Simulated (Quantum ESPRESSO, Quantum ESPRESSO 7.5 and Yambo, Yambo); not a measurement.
# ZrS2 (P-3m1): G0W0 with and without spin-orbit coupling

Wanted: the effect of spin-orbit coupling on the quasiparticle gap of ZrS2 (P-3m1).

Method: PBE and many-body steps on it, plane waves, in Quantum ESPRESSO 7.5 and Yambo 5.3.0.

**The experiments to reproduce.**

- Gap 1.68 eV: fundamental indirect gap, quoted from earlier experiment; bulk crystal (quoted in “Stress-Tuned Optical Transitions in Layered 1T-MX2 (M= Hf, Zr, Sn; X= S, Se) Crystals”, 2022, arxiv:2210.12074).

### 1. Set-up

It takes space group P-3m1 (No. 164, trigonal). Conventional cell: a = 3.691 Å, b = 3.691 Å, c = 6.041 Å, α = 90.00°, β = 90.00°, γ = 120.00°. Zr has 6 S at 2.57 Å nearest. S has 3 Zr at 2.57 Å nearest. Farther neighbours and most contacts between anions are not listed.

The cell and positions are those that the Materials Project relaxed with its own functionals (PBE, PBE+U or r2SCAN), kept fixed.

### 2. Empty states on the mesh, 6×6×4 mesh, 98 bands

This step: Quantum ESPRESSO 7.5; DFT, PBE, plane waves, norm-conserving pseudopotentials.

The sums over transitions need many empty states on a uniform mesh; this step solves for them.

pw.in

```
&control
  calculation = 'nscf'
  prefix = 'x'
  outdir = 'o'
  pseudo_dir = 'pseudo'
/
&system
  ibrav = 0
  nat = 3
  ntyp = 2
  ecutwfc = 58.0
  nbnd = 98
  force_symmorphic = .true.
/
&electrons
  conv_thr = 1e-9
  electron_maxstep = 80
  diago_full_acc = .true.
  diago_thr_init = 5e-6
/
ATOMIC_SPECIES
  Zr 91.224 Zr.upf
  S 32.06 S.upf
CELL_PARAMETERS angstrom
  3.6913825498 0.0000000000 0.0000000000
  -1.8456912749 3.1968310632 0.0000000000
  0.0000000000 0.0000000000 6.0410770100
ATOMIC_POSITIONS crystal
  Zr 0.0000000000 0.0000000000 0.0000000000
  S 0.6666666667 0.3333333333 0.7620900300
  S 0.3333333333 0.6666666667 0.2379099700
K_POINTS automatic
  6 6 4 0 0 0
```

The run is started by

```
OMP_NUM_THREADS=1 mpirun -n 4 pw.x -nk 4 -in pw.in > pw.out
```

What it wrote:

```text
Program PWSCF v.7.5 starts

     This program is part of the open-source Quantum ESPRESSO suite
     for quantum simulation of materials; please cite
         "P. Giannozzi et al., J. Phys.:Condens. Matter 21 395502 (2009);
         "P. Giannozzi et al., J. Phys.:Condens. Matter 29 465901 (2017);
         "P. Giannozzi et al., J. Chem. Phys. 152 154105 (2020);
     in publications or presentations arising from this work. More details at

     Atomic positions and unit cell read from directory:
     o/x.save/

     Message from routine setup:
[...]
62.2248  62.5699

          k = 0.0000 0.0000-0.3055 (  3616 PWs)   bands (ev):

[...]
55.8042  56.0737  56.0737  56.4070  56.4070  57.0457  58.0000  58.0000
    58.0083  58.0083  58.2335  58.9102  60.1698  60.1698  61.6565  61.6565
    63.2830  63.2830

          k = 0.0000 0.1925 0.0000 (  3585 PWs)   bands (ev):

     [... further k-points ...]

     highest occupied, lowest unoccupied level (ev):     6.4410    7.5104

     XML data file, pseudopotentials, collected wavefunctions

=------------------------------------------------------------------------------=
   JOB DONE.
=------------------------------------------------------------------------------=
```

The job ended after 11 s (4 MPI ranks of AMD EPYC 7R43, shared host; peak memory 0.36 GiB; 42 s of CPU time).

Numbers from this step:

```
gap                                                           : 1.069 eV
k of the valence top                                          : 0, 0, 0
k of the conduction bottom                                    : 0, -0.5, -0.5
least direct gap                                              : 1.628 eV
k points computed                                             : 24
lowest point of the top converged band, above the valence top : 55.3957 eV
```

On this mesh the gap is 1.069 eV.

The density comes from a self-consistent run that is not shown.

### 3. Conversion and set-up

This step: Yambo 5.3.0; conversion and set-up on PBE, plane waves, norm-conserving pseudopotentials.

The states are converted to the many-body program's format and the q mesh is built.

The run is started by

```
(cd o/x.save; p2y > p2y.log; mv SAVE ../..); yambo > setup.log
```

What it wrote:

```text
 Yambo, version 5.3.0

 [02] CORE Variables Setup
 =========================

  [02.01] Unit cells
  ==================

  Cell kind             :  HCP
  Atoms in the cell     :  Zr  S
  number of Zr atoms    :  1
  number of S  atoms    :  2

  List of atomic masses
  Mass of Zr    :  91.22400
  Mass of S     :  32.06000

  List of atomic coordinates    : [cc]
  Zr1       :  0.000000  0.000000  0.000000  order 1
  S1       :  3.487851  2.013712  8.700005  order 2
  S2       : -0.34879E-09   4.0274       2.7160      order 3

[...]
Q [ 1]         [rlu]:  0.000000  0.000000  0.000000
 Q [ 2]         [rlu]:  0.000000  0.000000  0.250000
 Q [ 3]         [rlu]:  0.000000  0.000000 -0.500000
[...]
Q [ 8]         [rlu]: -0.18989E-17  0.33333      0.25000
 Q [ 9]         [rlu]: -0.18989E-17  0.33333     -0.50000
 Q [10]         [rlu]:  0.28483E-17 -0.50000       0.0000
     [... 12 further rows ...]
 Q [23]         [rlu]: -0.18989E-17  0.33333     -0.25000
 Q [24]         [rlu]: -0.166667  0.500000 -0.250000

  [03.01] X indexes
  =================

   [03.01.01] Sigma indexes
   ========================

 [06] Game Over & Game summary
```

### 4. Scalar-relativistic

Now the one-shot GW correction: screening in the RPA, then the self-energy of the levels asked for.

This step: G0W0 on PBE, plane waves, norm-conserving pseudopotentials.

gw1.in

```
HF_and_locXC
gw0
dyson
ppa
em1d
rim_cut
RandQpts= 1000000
RandGvec= 1 RL
EXXRLvcs= 58 Ry
VXCRLvcs= 232 Ry
Chimod= "HARTREE"
% BndsRnXp
 1 | 98 |
%
NGsBlkXp= 8 Ry
% LongDrXp
 1 | 1 | 1 |
%
% GbndRnge
 1 | 98 |
%
DysSolver= "n"
ExtendOut
PPAPntXp= 27.21138 eV
% QPkrange
 1 | 1 | 11 | 14 |
 12 | 12 | 11 | 14 |
%
```

The run is started by

```
OMP_NUM_THREADS=1 mpirun -n 4 yambo -F gw1.in -J gw1 -C gw1 > gw1.log
```

What it wrote:

```text
 Yambo, version 5.3.0

 [02] CORE Variables Setup
 =========================

  [... cell, symmetries and grids as in the set-up ...]

  [02.05] Energies & Occupations
  ==============================

  [X] === General ===
  [X] Electronic Temperature                        :  0.000000  0.000000 [eV K]
  [X] Bosonic    Temperature                        :  0.000000  0.000000 [eV K]
  [X] Finite Temperature mode                       : no
  [X] El. density                                   :  0.33666E+24 [cm-3]
  [X] Fermi Level                                   :  6.440968 [eV]

  [X] === Gaps and Widths ===
  [X] Conduction Band Min                           :  1.069428 [eV]
  [X] Valence Band Max                              :  0.000000 [eV]
  [X] Filled Bands                                  :  12
  [X] Empty Bands                                   :   13   98
  [X] Direct Gap                                    :  1.627830 [eV]
  [X] Direct Gap localized at k                     :  1
  [X] Indirect Gap                                  :  1.069428 [eV]
  [X] Indirect Gap between kpts                     :   1  12
  [X] Last valence band width                       :  1.702108 [eV]
  [X] 1st conduction band width                     :  1.263477 [eV]

 [03] Transferred momenta grid and indexing
 ==========================================

 IBZ Q-points                                      :  24
 BZ  Q-points                                      :  144

 K/Q-points units:
 rlu = crystal or reduced units; cc = cartesian coordinates; iku = interal k-units

 Q [ 1]         [rlu]:  0.000000  0.000000  0.000000
 Q [ 2]         [rlu]:  0.000000  0.000000  0.250000
 Q [ 3]         [rlu]:  0.000000  0.000000 -0.500000
 Q [ 4]         [rlu]: -0.94945E-18  0.16667       0.0000
 Q [ 5]         [rlu]: -0.94945E-18  0.16667      0.25000
 Q [ 6]         [rlu]: -0.94945E-18  0.16667     -0.50000
 Q [ 7]         [rlu]: -0.18989E-17  0.33333       0.0000
 Q [ 8]         [rlu]: -0.18989E-17  0.33333      0.25000
 Q [ 9]         [rlu]: -0.18989E-17  0.33333     -0.50000
 Q [10]         [rlu]:  0.28483E-17 -0.50000       0.0000
     [... 12 further rows ...]
 Q [23]         [rlu]: -0.18989E-17  0.33333     -0.25000
 Q [24]         [rlu]: -0.166667  0.500000 -0.250000

 [04] Coloumb potential Random Integration (RIM)
 ===============================================

  [04.01] RIM initialization
  ==========================

  * Diagonal components only detected *

  8 x (sBL volume)        :  0.028645 [a.u.]
  sBZ random points       :  1000000
  Points outside the sBZ  :   7980387
  RL volume               :  0.515608 [a.u.]
  Integrated volume       :  0.516875 [a.u.]

  [04.02] RIM integrals
  =====================

  Gamma point sphere radius             :  0.055501 [a.u.]
  Points outside the sphere             :   800066
  [Int_sBZ(q=0) 1/q^2]*(Vol_sBZ)^(-1/3) =:  7.696735
                                 should be <:  7.795600

  Summary of Coulomb integrals for non-metallic bands |Q|[au] RIM/Bare

  Q [1] 0.100000E-4 0.987318 * Q [2] 0.137596 0.989928
  Q [4] 0.173344 1.086767 * Q [5] 0.221317 1.046913
  Q [22] 0.221317 1.047704 * Q [3] 0.275193 1.007135
  Q [13] 0.300241 1.031243 * Q [6] 0.325237 1.014072
  Q [14] 0.330269 1.023796 * Q [7] 0.346689 1.023817
  Q [23] 0.372996 1.019603 * Q [8] 0.372996 1.019297
[...]
Q [18] 0.534854 1.009849 * Q [11] 0.537929 1.011170
  Q [12] 0.588359 1.009100 * Q [19] 0.600483 1.009522
  Q [20] 0.616046 1.008866 * Q [21] 0.660538 1.007649

 [05] Dipoles
 ============

  [05.01] Setup: observables and procedures
  =========================================

  [WARNING] [x,Vnl] slows the Dipoles computation. To neglect it rename the ns.kb_pp file

 [06] Dynamic Dielectric Matrix (PPA)
 ====================================

 [WR./gw1//ndb.pp]---------------------------------------------------------------
  Brillouin Zone Q/K grids (IBZ/BZ)                :   24  144   24  144
  RL vectors                                       :   4559 [WF]
  Coulomb cutoff potential                         : none
  Electronic Temperature                           :  0.000000 [K]
  Bosonic    Temperature                           :  0.000000 [K]
  PPA    diel. fun.  energies                      : Perdew, Burke & Ernzerhof(X)+Perdew, Burke & Ernzerhof(C)
  wavefunctions                                    : Perdew, Burke & Ernzerhof(X)+Perdew, Burke & Ernzerhof(C)
  Global Gauge                                     : length
  X matrix size                                    :  197
  X band range                                     :    1   98
  X e/h energy range                               : -1.000000 -1.000000 [eV]
  X Time ordering                                  : R
  X Hxc Kernel                                     : HARTREE
  X Drude frequency                                :  0.000000  0.000000
  X poles                                          :  100.0000 [o/o]
  RL vectors in the sum                            :   4559
  [r,Vnl] included                                 : yes
  Field direction                                  :  0.577350E-5  0.577350E-5  0.577350E-5
  BZ energy Double Grid                            : no
  BZ energy DbGd points                            : 0
  BZ Q point size factor                           : -1.000000
  X Optical Averaged directions                    : none

 [07] Local Exchange-Correlation + Non-Local Fock
 ================================================

 [VXC] Plane waves :  28651
 [EXS] Plane waves :   3657

 QP @ state[ 1 ] K range:  1  1
 QP @ state[ 1 ] b range:  11  14
 QP @ state[ 2 ] K range:  12  12
 QP @ state[ 2 ] b range:  11  14

 [xc] Functional : Perdew, Burke & Ernzerhof(X)+Perdew, Burke & Ernzerhof(C)
 [xc] LIBXC used to calculate xc functional
  PP Number of Atomic Species                      :  2
  NLCC RL compoments                               :  28651
  PP Number of Atomic Species                      :  2
  NLCC RL compoments                               :  28651

 [xc] E_xc :  -10.44509 [Ha]
      E_xc :  -20.89019 [Ry]

  Local XC kind (lXC) : Perdew, Burke & Ernzerhof(X)+Perdew, Burke & Ernzerhof(C)
  Non-Local XC kind (nlXC) : Hartree-Fock

  Corrections @ K [1] :  [eV]
 <11|nlXC|11> = -15.89456 -0.17884E-17 <11|lXC|11> = -13.58302  0.000000
 <12|nlXC|12> = -15.71203 -0.98782E-17 <12|lXC|12> = -13.26534  0.75527E-15
 <13|nlXC|13> = -8.614240 -0.17186E-17 <13|lXC|13> = -14.00739  0.000000
 <14|nlXC|14> = -8.614481  0.82019E-18 <14|lXC|14> = -14.00739  0.000000

  Corrections @ K [12] :  [eV]
 <11|nlXC|11> = -16.12297 -0.52621E-17 <11|lXC|11> = -13.27497  0.000000
 <12|nlXC|12> = -15.89191 -0.33458E-17 <12|lXC|12> = -13.09701  0.000000
 <13|nlXC|13> = -8.304711 -0.98076E-18 <13|lXC|13> = -12.90075  0.000000
 <14|nlXC|14> = -8.705117 -0.84903E-18 <14|lXC|14> = -15.29715  0.000000

 [08] Dyson equation: Newton solver
 ==================================

  [08.01] G0W0 (W PPA)
  ====================

  [  GW  ] Bands range     :    1   98
  [GW/PPA] G damping       :  0.100000 [eV]

  QP @ state[ 1 ] K range:  1  1
  QP @ state[ 1 ] b range:  11  14
  QP @ state[ 2 ] K range:  12  12
  QP @ state[ 2 ] b range:  11  14

   Sc/G bands                                       :    1   98
   Sc/G damping                                     :  0.100000 ev
   Sc bands terminator                              : no
   Sx RL components                                 :   3657

   QP @ state[ 1 ] K range                          :  1  1
   QP @ state[ 1 ] b range                          :  11  14
   QP @ state[ 2 ] K range                          :  12  12
   QP @ state[ 2 ] b range                          :  11  14
   GF energies kind                                 : Perdew, Burke & Ernzerhof(X)+Perdew, Burke & Ernzerhof(C)
   GF WF`s kind                                     : Perdew, Burke & Ernzerhof(X)+Perdew, Burke & Ernzerhof(C)
   Xs energies kind                                 : Perdew, Burke & Ernzerhof(X)+Perdew, Burke & Ernzerhof(C)
   Xs WF`s kind                                     : Perdew, Burke & Ernzerhof(X)+Perdew, Burke & Ernzerhof(C)

 [11] Game Over & Game summary
```

This step gave:

```
G0W0 gap on the points computed              : 2.116 eV
starting gap on the mesh                     : 1.069 eV
k of the valence top                         : 0, 0, 0
k of the conduction bottom                   : 0, -0.5, -0.5
least direct G0W0 gap on the computed points : 2.878 eV
Z at the valence top                         : 0.7742
Z at the conduction bottom                   : 0.7903
```

The gap on the mesh goes from 1.07 eV to 2.12 eV, a correction of +1.05 eV.

### 5. Empty states on the mesh, 6×6×4 mesh, 196 bands

This step: Quantum ESPRESSO 7.5; DFT, PBE with spin-orbit coupling, plane waves, norm-conserving pseudopotentials.

Edit pw.in of step 2 so:

```diff
@@ -11,4 +11,6 @@
   ecutwfc = 58.0
-  nbnd = 98
+  nbnd = 196
   force_symmorphic = .true.
+  noncolin = .true.
+  lspinorb = .true.
 /
```

The run is started by

```
OMP_NUM_THREADS=1 mpirun -n 4 pw.x -nk 4 -in pw.in > pw.out
```

What it wrote:

```text
[banner, memory and clock lines left out]
Program PWSCF v.7.5 starts

     Atomic positions and unit cell read from directory:
     o/x.save/

     Message from routine setup:
     using ibrav=0 with symmetry is DISCOURAGED, use correct ibrav instead

     G-vector sticks info

     bravais-lattice index     =            0
     lattice parameter (alat)  =       6.9757  a.u.
     unit-cell volume          =     481.0827 (a.u.)^3
     number of atoms/cell      =            3
     number of atomic types    =            2
     number of electrons       =        24.00
[...]
[... 13 further rows ...]
[...]
62.2253  62.2253  62.5651  62.5651

          k = 0.0000 0.0000-0.3055 (  3616 PWs)   bands (ev):

[...]
27.6038  27.6038  28.5709  28.5709  32.2666  32.2666  32.2910  32.2910
     [... 13 further rows ...]
    60.1694  60.1694  60.1730  60.1730  61.6452  61.6452  61.6694  61.6694
    63.2835  63.2835  63.2864  63.2864

          k = 0.0000 0.1925 0.0000 (  3585 PWs)   bands (ev):

     [... further k-points ...]

     highest occupied, lowest unoccupied level (ev):     6.4686    7.5134

     XML data file, pseudopotentials, collected wavefunctions
```

Elapsed: 54 s, on 4 MPI ranks; peak memory 0.74 GiB; 3.5 min of CPU time.

This step gave:

```yaml
gap: 1.045 eV
k_of_the_valence_top: 0, 0, 0
k_of_the_conduction_bottom: 0, -0.5, -0.5
least_direct_gap: 1.600 eV
k_points_computed: 24
lowest_point_of_the_top_converged_band_above_the_valence_top: 55.3540 eV
```

On this mesh the gap is 1.045 eV.

The density comes from a self-consistent run that is not shown, made with spin-orbit coupling and fully relativistic files.

(Part 1 of 2 ends here.)

[Paths, hosts, dates, memory and timing lines, banners, echoed tables and standing remarks are left out of the program output.]

[Logs are printed without paths, hosts, clocks, repeated set-up lines and the standing remarks that a program may print on its own settings, such as how far it seeks lower states.]

[Runs of the session that timed out or met a known fault of the program may be left out.]

[Hosts, paths, dates, database ids (printed as entryN), source tags and the programs' standing remarks are cut or masked in the printed files.]
